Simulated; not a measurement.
# Angle-resolved view of bilayer T-NbTe2, part 3 of 3

Aim: the bands that angle-resolved photoemission would see on bilayer T-NbTe2, and the vacuum level. The plain 1×1 cell leaves out the charge-density wave that the real sheet forms. Spin–orbit coupling is left out of the bands unless a step names it.

DFT, LDA, plane-wave PAW, default files, scalar-relativistic.

So far. Step 2 (The crystal that the slab is cut from): At this lattice the functional leaves a pressure of -5.0 GPa, which narrows the bands against the functional's own equilibrium. At the Fermi level the DOS is 2.32 states/eV a cell, and on the broadened curves Nb 4d holds 69 % of the total there. Step 3 (Relaxing the atoms): Moves this large partly reflect the lattice, which isn't this functional's own: the parent crystal stands at -5.0 GPa.

## (4) Bands by layer (continued)

Regions along c: top from 15.1 to 21.7 Å, middle from 10.7 to 15.1 Å.

States with weight above 0.08 nearest the zero at K of the zone, within the window kept, -5.7 to 3.3 eV (levels that the program groups as degenerate share a row):

```csv
E (eV),"weight, total","weight, top","weight, middle"
-4.11,2.00,0.98,0.03
-3.22,1.00,0.40,0.21
-2.70,2.00,0.68,0.65
-2.55,1.00,0.24,0.53
-2.45,2.00,0.79,0.42
0.86,2.00,0.85,0.29
0.94,1.00,0.45,0.10
0.95,1.00,0.45,0.10
1.39,2.00,0.85,0.29
2.79,2.00,0.85,0.30
```

States with weight above 0.08 nearest the zero at Γ of the zone, within the window kept, -5.7 to 3.3 eV (levels that the program groups as degenerate share a row):

```csv
E (eV),"weight, total","weight, top","weight, middle"
-2.48,2.00,0.75,0.50
-2.46,1.00,0.35,0.29
-2.40,2.00,0.79,0.42
-0.92,1.00,0.41,0.19
-0.13,1.00,0.39,0.21
-0.08,2.00,0.87,0.26
-0.06,2.00,0.88,0.24
0.53,2.00,0.52,0.97
0.88,2.00,0.59,0.83
1.04,1.00,0.24,0.52
```

States with weight above 0.08 nearest the zero at M of the zone, within the window kept, -5.7 to 3.3 eV (levels that the program groups as degenerate share a row):

```csv
E (eV),"weight, total","weight, top","weight, middle"
-2.48,1.00,0.42,0.17
-1.52,1.00,0.40,0.20
-1.16,1.00,0.34,0.32
-0.99,1.00,0.43,0.14
-0.66,1.00,0.30,0.40
-0.62,1.00,0.27,0.47
1.27,1.00,0.48,0.03
1.27,1.00,0.48,0.03
1.83,1.00,0.46,0.08
1.84,1.00,0.45,0.10
```

The largest force component on a free atom is 0.138 eV/Å. The relaxation held a dispersion term that this run leaves out, so the two needn't agree; the term doesn't enter the levels. At the Fermi level the DOS is 4.67 states/eV a cell, and on the broadened curves Nb 4d holds 68 % of the total there.

## (5) A slab without images along the normal

Cutting the Coulomb interaction along the normal removes the images by another route.

Input file input.yaml:

```yaml
crystal:
  lattice:
    - [3.7204640794, 3.0e-10, 0.0]
    - [-1.86023204, 3.2220164065, 0.0]
    - [0.0, 0.0, 25.7848436703]
  atoms:
    - { symbol: Te, position: [0.3333333333, 0.6666666667, 0.6882023776] }
    - { symbol: Nb, position: [0.0, 0.0, 0.6192983146] }
    - { symbol: Te, position: [0.6666666667, 0.3333333333, 0.5518323159] }
    - { symbol: Te, position: [0.3333333333, 0.6666666667, 0.4481676841] }
    - { symbol: Nb, position: [0.0, 0.0, 0.3807016854] }
    - { symbol: Te, position: [0.6666666667, 0.3333333333, 0.3117976224] }
  periodic: [true, true, false]
kpoints:
  mp_grid: { grid: [12, 12, 1] }
scf:
  occupations: { method: fermi_dirac, width: 0.05 }
  n_extra_bands: 10
hamiltonian:
  xc: lda
  pseudopotentials: { kind: paw }
output:
  forces: true
  write_potential: true
  volumetric_format: []
  dos:
    projected: true
    de: 0.05
    e_range: [-30, 12]
    method: { smearing: { sigma: 0.15, scheme: gaussian } }
```

On the command line:

```sh
$ dft run input.yaml --threads 4 --pin off --max-ram 12288MiB --backend cpu --events-out ev --progress --plain --runs-dir out
```

Numbers of over 12 decimals in the logs are rounded to 6 here.

Output:

```text
Warning: crystal.periodic: the lattice vector that does not repeat stood 0.000° off the slab's normal, 25.785 Å along it as the deck builds it. The run solves the slab on a vector along the normal, 43.211 Å long, with every atom where it was (on the deck's vector they left 16.08 Å outside them, and the widest stretch free of ions among them is 2.67 Å). A fractional position that the run reports is one of the run's ce [...]
crystal.periodic: the lattice vector that does not repeat stood 0.000° off the slab's normal, 25.785 Å along it as the deck builds it. The run solves the slab on a vector along the normal, 43.211 Å long, with every atom where it was (on the deck's vector they left 16.08 Å outside them, and the widest stretch free of ions among them is 2.67 Å). A fractional position that the run reports is one of the run's cell, which [...]
[...]
Crystal: 6 atoms, lattice volume = 517.988 Å³
Basis set: ecut = 420 eV, 10153 PW (Γ)
Bands: 55, of which v1, the nominal top of the filled ones, is band 45 counted from 1 (44 counted from 0)
Symmetry: 12 space group operations
[...]
k-points: 19 of 144
[...]
SCF iter   1: F=—  HF=-36196.282508 eV  |F-HF|=—  |Δ(HF+E_count)|=         —  Δρ=3.24e-3  dr2=5.30e-2  ethr=1.77e-3  ⟨swp⟩=14.6  Hψ=6464  notcnv=0  defer=19
[...]
SCF iter   7: F=-36196.274301 eV  HF=-36196.274301 eV  |F-HF|=2.05e-8  |Δ(HF+E_count)|=   5.98e-7  Δρ=1.95e-6  dr2=2.53e-8  ethr=1.11e-10  ⟨swp⟩=28.6  Hψ=10997  notcnv=0
SCF 1 converged in 7 iterations: F = -36196.274301 eV  dr2 = 2.53e-8
[...]
SCF converged after 7 iterations
Free energy (F): -36196.274301 eV
[...]
Internal energy: -36196.234416 eV  (E = F + TS)
E sigma→0 (E₀):  -36196.254359 eV
Entropy (-TS):   -0.039885 eV (-6.647 meV/atom)
Fermi energy:    -4.926004 eV
[...]
--- Forces (eV/Å), atoms counted from 1 ---
  atom   1  Te     0.00000000     0.00000000     0.13851727
  atom   2  Nb     0.00000000     0.00000000     0.10533304
  atom   3  Te    -0.00000000     0.00000000     0.03930724
  atom   4  Te    -0.00000000    -0.00000000    -0.03930724
  atom   5  Nb    -0.00000000    -0.00000000    -0.10533304
  atom   6  Te    -0.00000000    -0.00000000    -0.13851727
  max |Σ_I F_I| component: 6.94e-18 eV/Å
--- Band table (eV; the first three rows and the last of 19) ---
  k-point 0: bands = [... 41 lower, -5.0092, -5.0092, -4.9900, -4.9900, -4.3938, -4.3938, -4.0494, -4.0494, ... 6 higher]
  k-point 1: bands = [... 41 lower, -5.4465, -5.3630, -5.2432, -5.0631, -4.6669, -4.0915, -4.0715, -3.8177, ... 6 higher]
  k-point 2: bands = [... 41 lower, -5.8121, -5.6778, -5.6225, -5.1931, -4.8522, -4.0340, -3.8050, -3.5129, ... 6 higher]
  k-point 18: bands = [... 41 lower, -7.4763, -7.3748, -7.3748, -4.0672, -4.0672, -3.9851, -3.9727, -3.5343, ... 6 higher]
  the weakly bound empty levels are not read free of the cell's end (no_gap_told)
```

The job ended after 5.9 s (4 threads of Intel Xeon 6975P-C (Granite Rapids), shared host; peak memory 1.3 GiB; 22 s of CPU time).

This step gave:

```
energy at zero smearing : -36196.2544 eV
Fermi energy            : -4.926 eV
```

This run's widths, added to any smearing of the DOS itself: Gaussian 0.35 eV, Lorentzian 0.2 eV plus 0.08 an eV of depth. The intensity by binding energy, zero at the Fermi level; values in % of the maximum within 13 eV:

```csv
binding energy (eV),21.2 eV,60 eV,1486.7 eV,9251.7 eV
-1.0,2.81,2.84,2.75,1.98
-0.5,6.30,6.08,5.48,3.38
0.0,42.8,39.1,31.5,14.5
0.5,55.3,52.1,45.1,24.9
1.0,50.3,50.4,49.4,34.4
1.5,61.1,63.5,66.7,51.3
2.0,72.8,74.8,77.4,58.4
2.5,98.8,98.8,98.3,69.8
3.0,91.2,92.1,94.3,69.5
3.5,58.3,61.4,65.4,51.9
4.0,49.0,53.7,58.8,49.2
4.5,39.0,42.3,49.1,42.4
5.0,33.2,34.0,42.5,37.0
5.5,20.7,21.3,26.9,23.8
6.0,8.41,9.07,11.3,10.4
6.5,3.92,4.65,5.76,5.83
7.0,2.46,3.32,4.17,4.73
7.5,1.79,2.88,3.70,4.70
8.0,1.45,2.88,3.82,5.35
8.5,1.30,3.29,4.49,6.80
9.0,1.32,4.32,6.02,9.67
9.5,1.62,6.67,9.42,15.7
10.0,2.62,12.7,18.0,30.7
10.5,5.17,27.0,38.4,66.2
11.0,6.73,39.2,57.1,98.9
11.5,-,32.8,49.4,86.0
12.0,-,20.9,32.5,56.9
12.5,-,12.3,19.8,34.9
13.0,-,7.26,11.8,20.8
13.5,-,4.30,6.90,12.0
14.0,-,2.74,4.29,7.38
14.5,-,1.92,2.95,5.01
```

The planar mean, electrostatic potential oscillates, so the rows of the table below give means over windows of 1 Å about each position, cut where the curve ends. Its maxima inside the range that stand out by 2 % of the span (Å: eV): 8.1: 0.680, 11.5: 0.440, 13.0: 1.91, 14.3: 0.445, 17.7: 0.675. Its minima: 7.5: -2.38, 9.8: -13.8, 12.1: -2.71, 13.7: -2.71, 16.0: -13.8, 18.3: -2.38.

From the Fermi level. Planar mean, electrostatic potential against z; means over each step:

z (Å), planar mean, electrostatic potential (eV) and a bar from the least value:
```
        0        4.9 ##############################
        1        4.9 ##############################
        2        4.9 ##############################
        3        4.9 ##############################
        4        4.9 ##############################
        5        4.9 ##############################
        6        4.6 ##############################
        7        1.1 #######################
        8       -0.8 ####################
        9       -6.1 ##########
       10      -11.5 #
       11       -3.6 ###############
       12       -1.2 ###################
       13        0.7 ######################
       14       -1.1 ###################
       15       -5.2 ############
       16      -11.8 
       17       -4.4 #############
       18       -0.8 ####################
       19        2.5 ##########################
       20        4.8 ##############################
       21        4.9 ##############################
       22        4.9 ##############################
       23        4.9 ##############################
       24        4.9 ##############################
       25        4.9 ##############################
       26        4.9 ##############################
       27        4.9 ##############################
       28        4.9 ##############################
       29        4.9 ##############################
       30        4.9 ##############################
       31        4.9 ##############################
       32        4.9 ##############################
       33        4.9 ##############################
       34        4.9 ##############################
       35        4.9 ##############################
       36        4.9 ##############################
       37        4.9 ##############################
       38        4.9 ##############################
       39        4.9 ##############################
       40        4.9 ##############################
       41        4.9 ##############################
       42        4.9 ##############################
       43        4.9 ##############################
```

Spectra as before, but with a recipe of its own (widths, and in some runs the light), which changes peak heights and what is resolved: Gaussian 0.35 eV, Lorentzian 0.2 eV plus 0.08 times the binding energy, unpolarised light, analyser at 54.7°, emission 30° from the normal, Fermi edge at 20 K; some photon energies differ too.

The two runs compared:

```csv
quantity,this run,base run,difference
"work function, upper face (eV)",4.926,4.9259,1.0e-4
"work function, lower face (eV)",4.926,4.9259,1.0e-4
```

The work function move by 0.00 eV at most against the base run, so this change doesn't matter for them.

## (6) Results

| Item | Value |
| --- | --- |
| work function | 4.93 eV |

What this shows: The Fermi level of bilayer T-NbTe2 lies 4.93 eV below the vacuum. At 21.2 eV the valence spectrum has its highest listed peaks within 10.8 eV at 0.2 eV (Nb 4d), 0.8 eV (Nb 4d), 1.6 eV (Nb 4d), 2.5 eV (Nb 4d) and 2.8 eV (Nb 4d). At 1486.7 eV the valence spectrum has its highest listed peaks within 13 eV at 0.2 eV (Nb 4d), 1.6 eV (Te 5p), 2.9 eV (Te 5p), 4.0 eV (Te 5p) and 11.1 eV (Te 5s). The shell named is the one with most of the intensity, cross sections included, not always the one with most states there. In the main run, from 1486.7 eV towards hard X-rays the Te 5s share grows by 23 points, as its cross section falls more slowly with photon energy than those of the shells it gains on. With Coulomb interaction cut along the normal, the work function stays within 0.02 eV. The structure comes from a computed Materials Project entry, not from a measurement. This material forms a charge-density wave below an ordering temperature, which the 1×1 cell can't hold. The in-plane lattice is the parent's, not this functional's own. Small or evenly spaced maxima in the DOS and spectra can be ripples of the k-mesh. Spin–orbit coupling is left out, which matters for the heavy atoms here.

[Logs are printed without paths, hosts, clocks, repeated set-up lines and the standing remarks that a program may print on its own settings, such as how far it seeks lower states.]

[Hosts, paths, dates, database ids (printed as entryN), source tags and the programs' standing remarks are cut or masked in the printed files.]

[Maps of the electrostatic potential energy from the program leave out the sawtooth potential of an applied field or a dipole correction, so their vacuum need not be flat; work functions include it.]
